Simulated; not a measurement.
# Where V_C puts its levels in the gap of C (Fd-3m)

Wanted: the transition levels of a vacancy in C (Fd-3m), from a cell of 128 host atoms with 1 C taken out.

Calculated with an electronic-structure code; place-levels on PBEsol runs: charge-transition levels and formation energies with image-charge correction and potential alignment at the atomic sites; PAW set soft_1.

The experiments to compare with:

For C, diamond (bulk crystal), “Fermi level pinning by defects can explain the large reported carbon 1s binding energy variations in diamond” (2019, arxiv:1902.02958) quotes earlier work: band gap (band gap, experimental literature value) 5.5 eV [literature value quoted in passing in the introduction; temperature not stated].

This is a report of a sequence of runs, with most program output left out.

**1. The structure**

The cell holds 127 atoms: 127 C. Its edges and angles: a = 10.052 Å, b = 10.052 Å, c = 10.052 Å, α = 60.0°, β = 60.0°, γ = 60.0°. It derives from C (space group Fd-3m). Nearest the centre at fractional (0.500, 0.500, 0.500): C85 at 1.54 Å, C54 at 1.54 Å, C78 at 1.54 Å, C84 at 1.54 Å, C77 at 2.51 Å, C53 at 2.51 Å, C55 at 2.51 Å, C83 at 2.51 Å.

Screening for the image-charge correction: ε∞ = 5.87, ε0 = 5.87, from a response run on this crystal (DFPT, PBEsol) at that run's own cell.

The cell's shortest repeat is 10.1 Å.

**2. The runs of each charge state**

A transition level is the Fermi level at which two charge states cost the same, so each charge needs its own total energy, at its own relaxed structure.

Each atom starts 0.05 Å or so off its site in a random direction: a symmetric start keeps its symmetry, and would miss off-centre moves and Jahn–Teller distortions. Forces are taken at one point at (¼, ¼, ¼). The cell holds 2 electrons more than the neutral one, with a uniform background that keeps it neutral on the whole.

The sampling was tested on the host first: at the k-points planned (1x1x1 shifted 0.25 0.25 0.25) its energy lies 0.034 eV an atom from the dense-mesh value, so the final energies take a denser sampling.

One of the inputs; charge, spin and start change from state to state.

Input file qm2.relax/input.yaml:

```yaml
crystal:
  lattice:
    - [0.0, 1.77688093, 1.77688093]
    - [1.77688093, 0.0, 1.77688093]
    - [1.77688093, 1.77688093, 0.0]
  atoms:
    - { symbol: C, position: [0.0, 0.0, 0.0] }
    - { symbol: C, position: [0.25, 0.25, 0.25] }
  supercell: [4, 4, 4]
  defects: [{ vacancy: 84 }]
total_charge: -2
basis:
  ecutwfc: 420
  xc_grid: 2
hamiltonian:
  xc: pbesol
  pseudopotentials: { kind: paw, paw: { folder: soft_1 }, xc_functional: pbe }
kpoints:
  mp_grid: { grid: [1, 1, 1], shift: [0.25, 0.25, 0.25] }
scf:
  occupations: { method: fixed }
  max_iter: 100
output:
  forces: true
  charged_corrections: { epsilon: 5.87, static_epsilon: 5.87 }
relax:
  f_tol: 0.02
  max_steps: 80
  random_displacement: { amplitude: 0.05, seed: 2440 }
checkpoint:
  write: "../qm2.relax.run"
  compress: false
  write_wavefunctions: true
  write_every: 100000
```

The run is started by

```sh
$ dft run input.yaml --threads 8 --pin off --max-ram 15073MiB --backend cpu --events-out ev --progress --plain --runs-dir out
```

The relaxed structure is kept and the sampling changed to a 2×2×2 shifted mesh.

The run of this state that the levels use, under PBEsol:

Input file qm2.point/input.yaml:

```yaml
crystal:
  checkpoint: "../qm2.relax.run"
  host: checkpoint
total_charge: -2
basis:
  ecutwfc: 420
  xc_grid: 2
hamiltonian:
  xc: pbesol
  pseudopotentials: { kind: paw, paw: { folder: soft_1 }, xc_functional: pbe }
kpoints:
  mp_grid: { grid: [2, 2, 2], shift: [0.5, 0.5, 0.5] }
scf:
  occupations: { method: fermi_dirac, width: 0.01 }
  max_iter: 100
output:
  forces: true
  eigenvalues: true
  charged_corrections:
    epsilon: 5.87
    static_epsilon: 5.87
    defect_position: [0.5, 0.5, 0.5]
  eigenstates: { localisation: true }
  populations: true
  band_densities: [{ bands: [v1, v1] }, { bands: [c1, c1] }]
  write_density: true
  write_potential: true
  volumetric_format: npy
checkpoint:
  read: "../qm2.relax.run"
  write: "../qm2.point.run"
  compress: false
  write_wavefunctions: false
  write_every: 100000
```

Relaxations under PBEsol at one point at (¼, ¼, ¼); times on 8 threads of Arm Neoverse N1, shared host:

```
charge  moment (μB)  occupations    outcome  steps  largest displacement against the far atoms (Å)     time
    −2            0        fixed  converged      6                                            0.11  1.9 min
    −2            2        fixed  converged      6                                            0.12  4.1 min
    −1            1        fixed  converged      6                                            0.13  3.9 min
     0            0        fixed  converged      7                                            0.13    2 min
     0            2        fixed  converged      8                                            0.13  5.5 min
    +1            1        fixed  converged      7                                            0.15  4.8 min
    +2            0        fixed  converged      6                                            0.16  1.7 min
    +2            2        fixed  converged     13                                            0.15  9.1 min
    −1            3        fixed  converged      6                                            0.11  2.9 min
    +1            3        fixed  converged     11                                            0.14  6.5 min
```

Single points under PBEsol at a 2×2×2 shifted mesh; times on 8 threads of Arm Neoverse N1, shared host:

```csv
charge,moment (μB),occupations,outcome,time
−2,0,fermi-dirac,converged,2.1 min
−2,2,fermi-dirac,converged,4.8 min
−1,1,fermi-dirac,converged,4.4 min
0,0,fermi-dirac,converged,83 s
0,2,fermi-dirac,converged,4.8 min
+1,1,fermi-dirac,converged,5.4 min
+2,0,fermi-dirac,converged,100 s
+2,2,fermi-dirac,converged,5.6 min
−1,3,fermi-dirac,converged,94 s
+1,3,fermi-dirac,converged,4.7 min
```

Distances (Å) from the ideal centre to the nearest atoms after relaxation with PBEsol:

```
charge  moment (μB)      1.      2.      3.      4.      5.      6.
    −2            0  C 1.63  C 1.63  C 1.63  C 1.63  C 2.47  C 2.47
    −2            2  C 1.63  C 1.64  C 1.64  C 1.66  C 2.48  C 2.48
    −1            1  C 1.63  C 1.64  C 1.64  C 1.67  C 2.49  C 2.49
    −1            3  C 1.64  C 1.65  C 1.65  C 1.65  C 2.50  C 2.50
     0            0  C 1.62  C 1.64  C 1.65  C 1.65  C 2.45  C 2.45
     0            2  C 1.63  C 1.66  C 1.66  C 1.67  C 2.48  C 2.48
    +1            1  C 1.67  C 1.67  C 1.67  C 1.68  C 2.48  C 2.48
    +1            3  C 1.62  C 1.66  C 1.66  C 1.67  C 2.47  C 2.47
    +2            0  C 1.69  C 1.69  C 1.69  C 1.70  C 2.49  C 2.49
    +2            2  C 1.67  C 1.67  C 1.67  C 1.68  C 2.48  C 2.48
```

**3. Levels against the band edges, PBEsol**

A charged cell interacts with its images and the background, and its potential has another zero than the host's. place-levels removes the first by a point-charge model, screened by the static dielectric constant since the ions have relaxed around the charge, and the second by comparing potentials at atoms far from the defect.

The host is a run of the defect-free crystal in the same cutoffs, grids and k-points, so that basis and sampling errors cancel in part in the differences. The host is run in a cell of 2 atoms on a matching mesh. Its band edges are searched through the zone by a band path, so the gap is smaller than, or equal to, that on the mesh. Chemical potentials are energies per atom of C (diamond), run with the same functional and cutoff. Carbon is taken as diamond, which semilocal functionals can put about 0.1 eV an atom over graphite.

Input file levels.point.yaml:

```yaml
host:
  run: host.point.run
states: [qm2.point.run, qm2_M2.point.run, qm1_M1.point.run, q0.point.run, q0_M2.point.run, qp1_M1.point.run, qp2.point.run, qp2_M2.point.run, qm1_M3.point.run, qp1_M3.point.run]
geometry_from:
  qm2.point.run: qm2.relax.run
  qm2_M2.point.run: qm2_M2.relax.run
  qm1_M1.point.run: qm1_M1.relax.run
  q0.point.run: q0.relax.run
  q0_M2.point.run: q0_M2.relax.run
  qp1_M1.point.run: qp1_M1.relax.run
  qp2.point.run: qp2.relax.run
  qp2_M2.point.run: qp2_M2.relax.run
  qm1_M3.point.run: qm1_M3.relax.run
  qp1_M3.point.run: qp1_M3.relax.run
  host.point.run: host.relax.run
chemical_potentials:
  C:
    energy: -246.668769
    dataset: "<sha256 of the dataset>"
epsilon: 5.87
static_epsilon: 5.87
vertical:
  - { from: qm2.point.run, to: qm2.point_neutral.run }
  - { from: qm2_M2.point.run, to: qm2_M2.point_neutral.run }
  - { from: qm1_M1.point.run, to: qm1_M1.point_neutral.run }
  - { from: qp1_M1.point.run, to: qp1_M1.point_neutral.run }
  - { from: qp2.point.run, to: qp2.point_neutral.run }
  - { from: qp2_M2.point.run, to: qp2_M2.point_neutral.run }
  - { from: qm1_M3.point.run, to: qm1_M3.point_neutral.run }
  - { from: qp1_M3.point.run, to: qp1_M3.point_neutral.run }
```

The run is started by

```sh
$ dft place-levels levels.point.yaml -- --threads 8 --pin off --max-ram 15073MiB
```

The job ended after 3.4 s (8 threads of Arm Neoverse N1, shared host).

Levels between the charges placed, in eV above the valence top:

```
        gap (eV)  (+2/+1)  (+1/0)  (0/−1)  (−1/−2)
PBEsol      4.02     0.00    0.77    1.77     3.68
```

Corrections by state:

| charge | moment (μB) | image terms and alignment (eV) | band filling (eV) | ε used | over the lowest of its charge, as the program ranks them, band filling apart (eV) |
| --- | --- | --- | --- | --- | --- |
| +2 | 0.0 | 0.917 | -0.338 | 5.87 | 0.000 |
| +1 | 1.0 | 0.136 | - | 5.87 | 0.000 |
| 0 | 2.0 | 0.000 | - | - | 0.000 |
| −1 | 3.0 | 0.539 | - | 5.87 | 0.000 |
| −2 | 2.0 | 1.788 | - | 5.87 | 0.000 |
| +2 | 2.0 | 0.706 | - | 5.87 | 0.944 |
| +1 | 3.0 | 0.028 | - | 5.87 | 1.502 |
| 0 | 0.0 | 0.000 | - | - | 0.157 |
| −1 | 1.0 | 0.541 | - | 5.87 | 0.177 |
| −2 | 0.0 | 1.792 | - | 5.87 | 0.267 |

The charged structures listed were also run neutral, and place-levels reads from each pair, by the potential or the spins, how wide the charge is by which they differ; that can be the carrier of either run.

```
charge  rms radius (Å)  spread where it is widest against the cell (Å)  wide from (Å)  reading
    +2             2.5                                            1.45           1.42     wide
    +1             2.4                                            1.36           1.42   narrow
    −1             2.4                                            1.36           1.42   narrow
    −2             2.2                                            1.28           1.42   narrow
```

The neutral runs of these pairs need not share the spin of the lowest neutral state, and very wide values only mean spread over the cell.

From the program's caveats on the states, each cut to its opening words:

- charge +2: it parts from the run at its places by a charge that spreads by about 1.4 Å along one vector (1.4 Å or more is wide), by its potential at epsilon 5.87, taken [...]
- charge +2: a band-filling correction moves a carrier to the host's band edge, which changes its energy by -0.338 eV
- charge −2 (2 μB), −2: it parts from the run that its charge is read beside by 2 carriers, of which the mean alone is read, by its potential at epsilon 5.87, taken for that of held [...]
- charge +2 (2 μB): it parts from the run at its places by a charge that spreads by about 2.2 Å along one vector (1.4 Å or more is wide), by its potential at epsilon 5.87, taken [...]
- charge +2 (2 μB): its alignment with the host at atomic sites is doubtful: the mean over the far sites moves by +0.0614 eV from their farther parts to their nearer, more than [...]
- charge +2 (2 μB): its moments are held at its close (magnetization.spin_locking), by a field of 0.717 eV a Bohr magneton, and its energy and levels are of the state that this [...]
- charge +1 (3 μB): it parts from the run at its places by a charge that spreads by about 3.3 Å along one vector (1.4 Å or more is wide), by its potential at epsilon 5.87, taken [...]
- charge +1 (3 μB): its alignment with the host at atomic sites is doubtful: the mean over the far sites moves by +0.0595 eV from their farther parts to their nearer, more than [...]
- charge +1 (3 μB): its moments are held at its close (magnetization.spin_locking), by a field of 0.928 eV a Bohr magneton, and its energy and levels are of the state that this [...]

Chemical potentials of the elements' reference phases, run alike. Formation energies (elemental references), with the Fermi level at the valence top and at the conduction bottom (gap 4.02 eV):

```
charge  at valence top (eV)  at conduction bottom (eV)  correction included (eV)
    +2                 5.97                      14.01                      0.58
    +1                 5.97                       9.99                      0.14
     0                 6.74                       6.74                      0.00
    −1                 8.52                       4.50                      0.54
    −2                12.19                       4.15                      1.79
```

```csv
Fermi level (eV),lowest formation energy (eV)
0.00,5.97
0.37,6.34
0.73,6.70
1.10,6.74
1.46,6.74
1.83,6.69
2.19,6.32
2.56,5.96
2.92,5.59
3.29,5.23
3.65,4.86
4.02,4.15
```

**4. The same at the relaxations' own k-points**

The relaxations' own energies give the levels at their sampling, for comparison.

Input file levels.relax_mesh.yaml:

```yaml
host:
  run: host.relax.run
states: [qm2.relax.run, qm2_M2.relax.run, qm1_M1.relax.run, q0.relax.run, q0_M2.relax.run, qp1_M1.relax.run, qp2.relax.run, qp2_M2.relax.run, qm1_M3.relax.run, qp1_M3.relax.run]
chemical_potentials:
  C:
    energy: -246.668769
    dataset: "<sha256 of the dataset>"
```

The run is started by

```sh
$ dft place-levels levels.relax_mesh.yaml -- --threads 8 --pin off --max-ram 15073MiB
```

Elapsed: 0.9 s, on 8 threads.

Levels between neighbouring charges, in eV above the valence top:

```
                        gap (eV)  (+2/+1)  (+1/0)  (0/−1)  (−1/−2)
one point at (¼, ¼, ¼)      4.01     0.00    0.95    1.89     3.87
  a 2×2×2 shifted mesh      4.02     0.00    0.77    1.77     3.68
```

Going from one point at (¼, ¼, ¼) to a 2×2×2 shifted mesh moves the levels that carry no band-filling term by up to 0.20 eV and formation energies against the elements by up to 0.65 eV; band-filling terms, which differ between samplings, are in these energies.

**5. Results**

* gap of the host: 4.02 eV (PBEsol)
* level (plus 2/plus 1): 0.00 eV above the valence top (-0.34 eV above the valence top without the band-filling term)
* level (plus 1/0): 0.77 eV above the valence top
* level (0/minus 1): 1.77 eV above the valence top
* level (minus 1/minus 2): 3.68 eV above the valence top
* lowest of the charges placed, just above the valence top (0.02 eV): +1
* lowest of the charges placed, just below the conduction bottom (0.02 eV): −2
* lowest formation energy at mid-gap of the charges run, elemental references: 6.51 eV

In words: Of the charges placed (−2, −1, 0, +1 and +2), the lowest changes at 0.77 eV (+1/0), 1.77 eV (0/−1) and 3.68 eV (−1/−2) above the valence top, in a gap of 4.02 eV. (−1/−2) lies nearer to a band edge than the share of the finite-size correction in it (1.25 eV), and that correction holds for a localised charge alone. Charges below −2 were not placed, so these runs say nothing of levels that involve them. States placed: +2 at 0 μB and 2 μB; +1 at 1 μB and 3 μB; 0 at 2 μB and 0 μB; −1 at 3 μB and 1 μB; −2 at 2 μB and 0 μB. Other spin states or structures, where not listed, weren't placed. The program finds carriers beyond a band edge of the host and adds a band-filling term at charge +2 (-0.34 eV); steps to such a charge show no bound level, and a defect level inside a band would be read the same way. Corrections reach 1.8 eV, so the cell is small for these charges and their levels are rough. Going from one point at (¼, ¼, ¼) to a 2×2×2 shifted mesh moves the levels that carry no band-filling term by up to 0.20 eV and formation energies against the elements by up to 0.65 eV; band-filling terms, which differ between samplings, are in these energies. The program doubts the alignment of potentials for at least one state, a sign that the cell is small. Keep in mind: PBEsol makes the gap too small and tends to spread out bound carriers; force components of up to 0.55 eV/Å remain in a run at the final settings.

Calculation against experiment:

```
                             quantity  measured           PBEsol
band gap (least gap of the host) (eV)       5.5  4.02 (-1.48 eV)
```

Measured values from arxiv:1902.02958 (2019).

How well it matches: The band gap is off by -1.48 eV: a clear miss. Local and semilocal functionals usually give gaps below the measured ones. Zero-point and thermal motion shift the measured gap.

[Logs are printed without paths, hosts, clocks, repeated set-up lines and the standing remarks that a program may print on its own settings, such as how far it seeks lower states.]

[Hosts, paths, dates, database ids (printed as entryN), source tags and the programs' standing remarks are cut or masked in the printed files.]

[Where a table of states has a column of steps, it counts the stored structures, which are thinned; the runs took as many ionic steps or more.]

[A defect's name tells the site on which it was built; relaxed atoms can leave that site.]

[For some hosts the program warned that the k-mesh of the response run may be too coarse for force constants and the static dielectric constant; such warnings are not shown here.]
